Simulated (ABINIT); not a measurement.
# How the form of the self-energy moves the gap of SnS2 (Berndtite-2T)

Aim: compare treatments of exchange, screening and correlation for the gap of SnS2 (Berndtite-2T).

Method: PBEsol and many-body steps on it, plane waves, in ABINIT 10.8.3.

Most raw output is cut from this account.

The database entry behind the starting cell differs from later determinations by our own check (c about 0.5 % short), so it need not match the best structure at ambient conditions.

**1. The structure**

Symmetry: P-3m1, No. 164, trigonal system. Conventional cell: a = 3.639 Å, b = 3.639 Å, c = 5.868 Å, α = 90.00°, β = 90.00°, γ = 120.00°. Nearest to Sn lie 6 S at 2.56 Å. S has 3 Sn at 2.56 Å nearest. Farther neighbours and most contacts between anions are not listed.

Coordinates:

```cif
data_structure
_symmetry_space_group_name_H-M 'P 1'
_symmetry_Int_Tables_number 1
_cell_length_a 3.6390
_cell_length_b 3.6390
_cell_length_c 5.8680
_cell_angle_alpha 90.000
_cell_angle_beta 90.000
_cell_angle_gamma 120.000
_cell_volume 67.30
loop_
_atom_site_label
_atom_site_type_symbol
_atom_site_fract_x
_atom_site_fract_y
_atom_site_fract_z
_atom_site_occupancy
Sn1 Sn 0.00000 0.00000 0.00000 1
S2 S 0.33333 0.66667 0.25000 1
S3 S 0.66667 0.33333 0.75000 1
```

The cell and positions come from the Crystallography Open Database and are kept as given unless a step says otherwise.

**2. Empty states on the mesh, 3×3×2 mesh, 114 bands**

This step: ABINIT 10.8.3; DFT, PBEsol, plane waves, norm-conserving pseudopotentials.

The sums over transitions need many empty states on a uniform mesh; this step solves for them.

Contents of run.abi:

```
acell 3*1.0 Angstrom
rprim 
  3.639000000016 -0.000000000004 0.000000000000
  -1.819500000005 3.151466444388 0.000000000000
  0.000000000000 0.000000000000 5.868000000000
ntypat 2
znucl 50 16
natom 3
typat 1 2 2
xred 
  0.000000000000 0.000000000000 0.000000000000
  0.333333333333 0.666666666667 0.250000000000
  0.666666666667 0.333333333333 0.750000000000
pp_dirpath "pseudos"
pseudos "Sn.upf, S.upf"
ecut 32
ngkpt 3 3 2
nshiftk 1
shiftk 0 0 0
kptopt 1
chksymbreak 0
irdden 1
istwfk *1
nband 114
prtvol 0
optdriver 6
gwr_task "HDIAGO"
paral_kgb 0
occopt 1
indata_prefix "in"
outdata_prefix "out"
tmpdata_prefix "tmp"
```

On the command line:

```
OMP_NUM_THREADS=1 mpirun -n 4 abinit run.abi > log
```

Wall time 90 s (4 MPI ranks of Arm Neoverse V1, shared host); peak memory 3.5 GiB.

This step gave:

| Property | Result |
| --- | --- |
| gap | 1.806 eV |
| k of the valence top | 0, 0, 0 |
| k of the conduction bottom | 0.3333, 0, 0.5 |
| least direct gap | 1.845 eV |
| k points computed | 6 |
| lowest point of the top converged band, above the valence top | 61.2473 eV |

On this mesh the gap is 1.806 eV.

The density comes from a self-consistent run that is not shown.

**3. Screening, 3×3×2 mesh, 106 bands, screening to 152.4 eV**

The RPA dielectric matrix is built and inverted for each q.

This step: RPA screening on PBEsol, plane waves, norm-conserving pseudopotentials.

run.abi: that of step 2 with these lines changed.

```diff
@@ -21,10 +21,11 @@
 chksymbreak 0
-irdden 1
 istwfk *1
-nband 114
-prtvol 0
-optdriver 6
-gwr_task "HDIAGO"
-paral_kgb 0
 occopt 1
+irdwfk 1
+optdriver 3
+nband 106
+ecuteps 5.6
+inclvkb 2
+awtr 1
+symchi 1
 indata_prefix "in"
```

Elapsed: 16 s, on 4 MPI ranks; peak memory 0.67 GiB.

Numbers from this step:

```yaml
eps_infinity_with_local_fields_on_this_mesh_along_the_program_s_q_direction: 11.83
the_same_without_local_fields: 13.72
plasma_frequency: 23.08 eV
plane_waves_in_the_screening_matrix: 287
```

Local fields lower ε∞ by 14 %. On a Γ-centred mesh this coarse the value itself is usually too large, while a short band sum pulls it down.

**4. G0W0, Godby-Needs plasmon pole**

The self-energy is evaluated for the states that the input lists, and the levels follow from it, in one-shot runs by the linearised quasiparticle equation.

This step: G0W0 on PBEsol, plane waves, norm-conserving pseudopotentials.

run.abi: that of step 3 with these lines changed.

```diff
@@ -24,8 +24,17 @@
 irdwfk 1
-optdriver 3
+optdriver 4
 nband 106
+gwcalctyp 0
+ecutsigx 32
+symsigma 1
+nkptgw 2
+kptgw 
+  0.0000000000 0.0000000000 0.0000000000
+  0.3333333333 0.0000000000 0.5000000000
+bdgw 
+  11 15
+  12 15
 ecuteps 5.6
-inclvkb 2
-awtr 1
-symchi 1
+irdscr 1
+ppmodel 1
 indata_prefix "in"
```

Run time: 11 s. Hardware: 4 MPI ranks; peak memory 0.67 GiB; 45 s of CPU time.

This step gave:

- G0W0 gap on the points computed: 2.619 eV
- starting gap on the mesh: 1.806 eV
- k of the valence top: 0, 0, 0
- k of the conduction bottom: 0.3333, 0, 0.5
- Z at the valence top: 0.768
- Z at the conduction bottom: 0.791
- least direct G0W0 gap on the computed points: 2.676 eV

The gap on the mesh goes from 1.81 eV to 2.62 eV, a correction of +0.81 eV.

**5. G0W0, Hybertsen-Louie plasmon pole**

run.abi: that of step 4 with these lines changed.

```diff
@@ -38,3 +38,3 @@
 irdscr 1
-ppmodel 1
+ppmodel 2
 indata_prefix "in"
```

Wall time 11 s (4 MPI ranks); peak memory 0.65 GiB.

Numbers from this step:

```yaml
g0w0_gap_on_the_points_computed: 2.592 eV
starting_gap_on_the_mesh: 1.806 eV
k_of_the_valence_top: 0, 0, 0
k_of_the_conduction_bottom: 0.3333, 0, 0.5
z_at_the_valence_top: 0.823
z_at_the_conduction_bottom: 0.832
least_direct_g0w0_gap_on_the_computed_points: 2.678 eV
```

Against G0W0 in ABINIT (3×3×2 mesh, 106 bands, screening to 152.4 eV, Godby-Needs plasmon pole), the gap moves by −0.027 eV.

**6. G0W0, von der Linden-Horsch plasmon pole**

run.abi: that of step 5 with these lines changed.

```diff
@@ -38,3 +38,3 @@
 irdscr 1
-ppmodel 2
+ppmodel 3
 indata_prefix "in"
```

Wall time 6.2 s (4 MPI ranks); peak memory 0.62 GiB; 25 s of CPU time.

This step gave:

```yaml
g0w0_gap_on_the_points_computed: 2.69 eV
starting_gap_on_the_mesh: 1.806 eV
k_of_the_valence_top: 0, 0, 0
k_of_the_conduction_bottom: 0.3333, 0, 0.5
least_direct_g0w0_gap_on_the_computed_points: 2.748 eV
```

Against G0W0 in ABINIT (3×3×2 mesh, 106 bands, screening to 152.4 eV, Godby-Needs plasmon pole), the gap moves by +0.071 eV.

**7. G0W0, Engel-Farid plasmon pole**

run.abi: that of step 6 with these lines changed.

```diff
@@ -38,3 +38,3 @@
 irdscr 1
-ppmodel 3
+ppmodel 4
 indata_prefix "in"
```

The job ended after 6.3 s (4 MPI ranks; peak memory 0.63 GiB; 25 s of CPU time).

Numbers from this step:

```
G0W0 gap on the points computed              : 2.643 eV
starting gap on the mesh                     : 1.806 eV
k of the valence top                         : 0, 0, 0
k of the conduction bottom                   : 0.3333, 0, 0.5
least direct G0W0 gap on the computed points : 2.676 eV
```

Against G0W0 in ABINIT (3×3×2 mesh, 106 bands, screening to 152.4 eV, Godby-Needs plasmon pole), the gap moves by +0.024 eV.

**8. One-shot Hartree-Fock**

This step: one-shot Hartree-Fock on PBEsol, plane waves, norm-conserving pseudopotentials.

run.abi: that of step 7 with these lines changed.

```diff
@@ -25,4 +25,4 @@
 optdriver 4
-nband 106
-gwcalctyp 0
+nband 17
+gwcalctyp 5
 ecutsigx 32
@@ -36,5 +36,4 @@
   12 15
-ecuteps 5.6
-irdscr 1
-ppmodel 4
+ixc_sigma 40
+fftgw 31
 indata_prefix "in"
```

Elapsed: 3.5 s, on 4 MPI ranks; peak memory 0.42 GiB.

This step gave:

```yaml
quasiparticle_gap_on_the_points_computed: 8.255 eV
starting_gap_on_the_mesh: 1.806 eV
k_of_the_valence_top: 0, 0, 0
k_of_the_conduction_bottom: 0.3333, 0, 0.5
least_direct_quasiparticle_gap_on_the_computed_points: 8.621 eV
```

Against G0W0 in ABINIT (3×3×2 mesh, 106 bands, screening to 152.4 eV, Godby-Needs plasmon pole), the gap moves by +5.636 eV.

**9. Screening, 3×3×2 mesh, 106 bands, screening to 152.4 eV**

This step: RPA screening on PBEsol, plane waves, norm-conserving pseudopotentials.

run.abi: that of step 8 with these lines changed.

```diff
@@ -24,16 +24,14 @@
 irdwfk 1
-optdriver 4
-nband 17
-gwcalctyp 5
-ecutsigx 32
-symsigma 1
-nkptgw 2
-kptgw 
-  0.0000000000 0.0000000000 0.0000000000
-  0.3333333333 0.0000000000 0.5000000000
-bdgw 
-  11 15
-  12 15
-ixc_sigma 40
-fftgw 31
+optdriver 3
+nband 106
+ecuteps 5.6
+inclvkb 2
+awtr 1
+symchi 1
+gwcalctyp 2
+nfreqre 16
+freqremax 40 eV
+nfreqim 8
+spmeth 1
+nomegasf 120
 indata_prefix "in"
```

Wall time 27 s (4 MPI ranks); peak memory 1.1 GiB; 1.8 min of CPU time.

Numbers from this step:

* ε∞ with local fields, on this mesh, along the program's q direction: 11.98
* the same without local fields: 13.91
* plasma frequency: 23.08 eV
* plane waves in the screening matrix: 287

**10. G0W0, contour deformation**

This step: G0W0 on PBEsol, plane waves, norm-conserving pseudopotentials.

run.abi: that of step 9 with these lines changed.

```diff
@@ -24,14 +24,16 @@
 irdwfk 1
-optdriver 3
+optdriver 4
 nband 106
+gwcalctyp 2
+ecutsigx 32
+symsigma 1
+nkptgw 2
+kptgw 
+  0.0000000000 0.0000000000 0.0000000000
+  0.3333333333 0.0000000000 0.5000000000
+bdgw 
+  11 15
+  12 15
 ecuteps 5.6
-inclvkb 2
-awtr 1
-symchi 1
-gwcalctyp 2
-nfreqre 16
-freqremax 40 eV
-nfreqim 8
-spmeth 1
-nomegasf 120
+irdscr 1
 indata_prefix "in"
```

The job ended after 7.6 s (4 MPI ranks; peak memory 0.98 GiB; 30 s of CPU time).

This step gave:

* G0W0 gap on the points computed: 2.572 eV
* starting gap on the mesh: 1.806 eV
* k of the valence top: 0, 0, 0
* k of the conduction bottom: 0.3333, 0, 0.5
* least direct G0W0 gap on the computed points: 2.629 eV

Against G0W0 in ABINIT (3×3×2 mesh, 106 bands, screening to 152.4 eV, Godby-Needs plasmon pole), the gap moves by −0.047 eV.

**11. Screening, 3×3×2 mesh, 106 bands, screening to 152.4 eV**

This step: RPA screening on PBEsol, plane waves, norm-conserving pseudopotentials.

run.abi: that of step 10 with these lines changed.

```diff
@@ -24,16 +24,11 @@
 irdwfk 1
-optdriver 4
+optdriver 3
 nband 106
-gwcalctyp 2
-ecutsigx 32
-symsigma 1
-nkptgw 2
-kptgw 
-  0.0000000000 0.0000000000 0.0000000000
-  0.3333333333 0.0000000000 0.5000000000
-bdgw 
-  11 15
-  12 15
 ecuteps 5.6
-irdscr 1
+inclvkb 2
+awtr 1
+symchi 1
+gwcalctyp 1
+nfreqre 0
+nfreqim 16
 indata_prefix "in"
```

The job ended after 47 s (4 MPI ranks; peak memory 0.75 GiB; 3.2 min of CPU time).

This step gave:

```yaml
eps_infinity_with_local_fields_on_this_mesh_along_the_program_s_q_direction: 11.83
the_same_without_local_fields: 13.72
plasma_frequency: 23.08 eV
plane_waves_in_the_screening_matrix: 287
```

**12. G0W0, analytic continuation**

This step: G0W0 on PBEsol, plane waves, norm-conserving pseudopotentials.

run.abi: that of step 11 with these lines changed.

```diff
@@ -24,11 +24,18 @@
 irdwfk 1
-optdriver 3
+optdriver 4
 nband 106
+gwcalctyp 1
+ecutsigx 32
+symsigma 1
+nkptgw 2
+kptgw 
+  0.0000000000 0.0000000000 0.0000000000
+  0.3333333333 0.0000000000 0.5000000000
+bdgw 
+  11 15
+  12 15
 ecuteps 5.6
-inclvkb 2
-awtr 1
-symchi 1
-gwcalctyp 1
-nfreqre 0
-nfreqim 16
+irdscr 1
+nomegasi 12
+omegasimax 25 eV
 indata_prefix "in"
```

Run time: 12 s. Hardware: 4 MPI ranks; peak memory 0.89 GiB; 48 s of CPU time.

This step gave:

```yaml
g0w0_gap_on_the_points_computed: 2.501 eV
starting_gap_on_the_mesh: 1.806 eV
k_of_the_valence_top: 0, 0, 0
k_of_the_conduction_bottom: 0.3333, 0, 0.5
least_direct_g0w0_gap_on_the_computed_points: 2.559 eV
```

Against G0W0 in ABINIT (3×3×2 mesh, 106 bands, screening to 152.4 eV, Godby-Needs plasmon pole), the gap moves by −0.118 eV.

**13. Side by side**

Times are wall times on 4 MPI ranks of Arm Neoverse V1, shared host, good to a factor of about two. A run's time includes the screening step that it read.

```tsv
run	mesh	bands	screening cutoff (eV)	DFT gap (eV)	gap on the mesh (eV)	direct (eV)	ε∞ used	time
G0W0, Godby-Needs plasmon pole	3×3×2	106	152.4	1.806	2.619	2.676	11.83	28 s
G0W0, Hybertsen-Louie plasmon pole	3×3×2	106	152.4	1.806	2.592	2.678	11.83	27 s
G0W0, von der Linden-Horsch plasmon pole	3×3×2	106	152.4	1.806	2.690	2.748	11.83	23 s
G0W0, Engel-Farid plasmon pole	3×3×2	106	152.4	1.806	2.643	2.676	11.83	23 s
one-shot Hartree-Fock	3×3×2	-	-	1.806	8.255	8.621	-	3.5 s
G0W0, contour deformation	3×3×2	106	152.4	1.806	2.572	2.629	11.98	34 s
G0W0, analytic continuation	3×3×2	106	152.4	1.806	2.501	2.559	11.83	60 s
```

**14. What came out**

| Quantity | Value |
| --- | --- |
| G0W0, Godby-Needs plasmon pole | 2.619 eV |
| G0W0, Hybertsen-Louie plasmon pole | 2.592 eV |
| G0W0, von der Linden-Horsch plasmon pole | 2.690 eV |
| G0W0, Engel-Farid plasmon pole | 2.643 eV |
| one-shot Hartree-Fock | 8.255 eV |
| G0W0, contour deformation | 2.572 eV |
| G0W0, analytic continuation | 2.501 eV |
| known limits | not at the basis limit; exchange with frozen shells missing; no spin-orbit coupling; coarse k mesh |

In words: G0W0, Hybertsen-Louie plasmon pole: −0.027 eV against G0W0, Godby-Needs plasmon pole. G0W0, von der Linden-Horsch plasmon pole: +0.071 eV against G0W0, Godby-Needs plasmon pole. G0W0, Engel-Farid plasmon pole: +0.024 eV against G0W0, Godby-Needs plasmon pole. One-shot Hartree-Fock: +5.636 eV against G0W0, Godby-Needs plasmon pole. G0W0, contour deformation: −0.047 eV against G0W0, Godby-Needs plasmon pole. G0W0, analytic continuation: −0.118 eV against G0W0, Godby-Needs plasmon pole. Bare exchange alone opens the gap to 8.26 eV; against G0W0, correlation takes back 5.64 eV. Bands and cutoff are finite, so the gap is not at the basis limit. The miss can reach some tenths of an eV and take either sign; the mesh is an error of its own. In the G0W0 runs levels were corrected at 2 k points alone, so a gap called «on the mesh» is the least over those, and an edge elsewhere would be missed. The 3×3×2 mesh is coarse for this cell, which bears on the long-range parts of exchange and screening. The norm-conserving file of at least one element keeps a d shell over frozen s and p shells of the same row. Exchange with those shells is missing from the self-energy, an error of 0.3 to 0.9 eV in cases checked, whose sign depends on which edge lies on those atoms. The many-body steps are scalar-relativistic: spin-orbit coupling is not in them.

[Paths, hosts, dates, memory and timing lines, banners, echoed tables and standing remarks are left out of the program output.]

[Logs are printed without paths, hosts, clocks, repeated set-up lines and the standing remarks that a program may print on its own settings, such as how far it seeks lower states.]

[Runs of the session that timed out or met a known fault of the program may be left out.]

[Hosts, paths, dates, database ids (printed as entryN), source tags and the programs' standing remarks are cut or masked in the printed files.]

[G0W0 gaps are taken among the corrected bands and points alone; a level outside them can change the order at an edge.]

[Where the unnamed code stands beside ABINIT at settings called matched, ABINIT's density can come from a denser mesh and the files from another edition; pairs whose starting gaps differed by over 0.03 eV were left out, so agreement reads better than it is.]
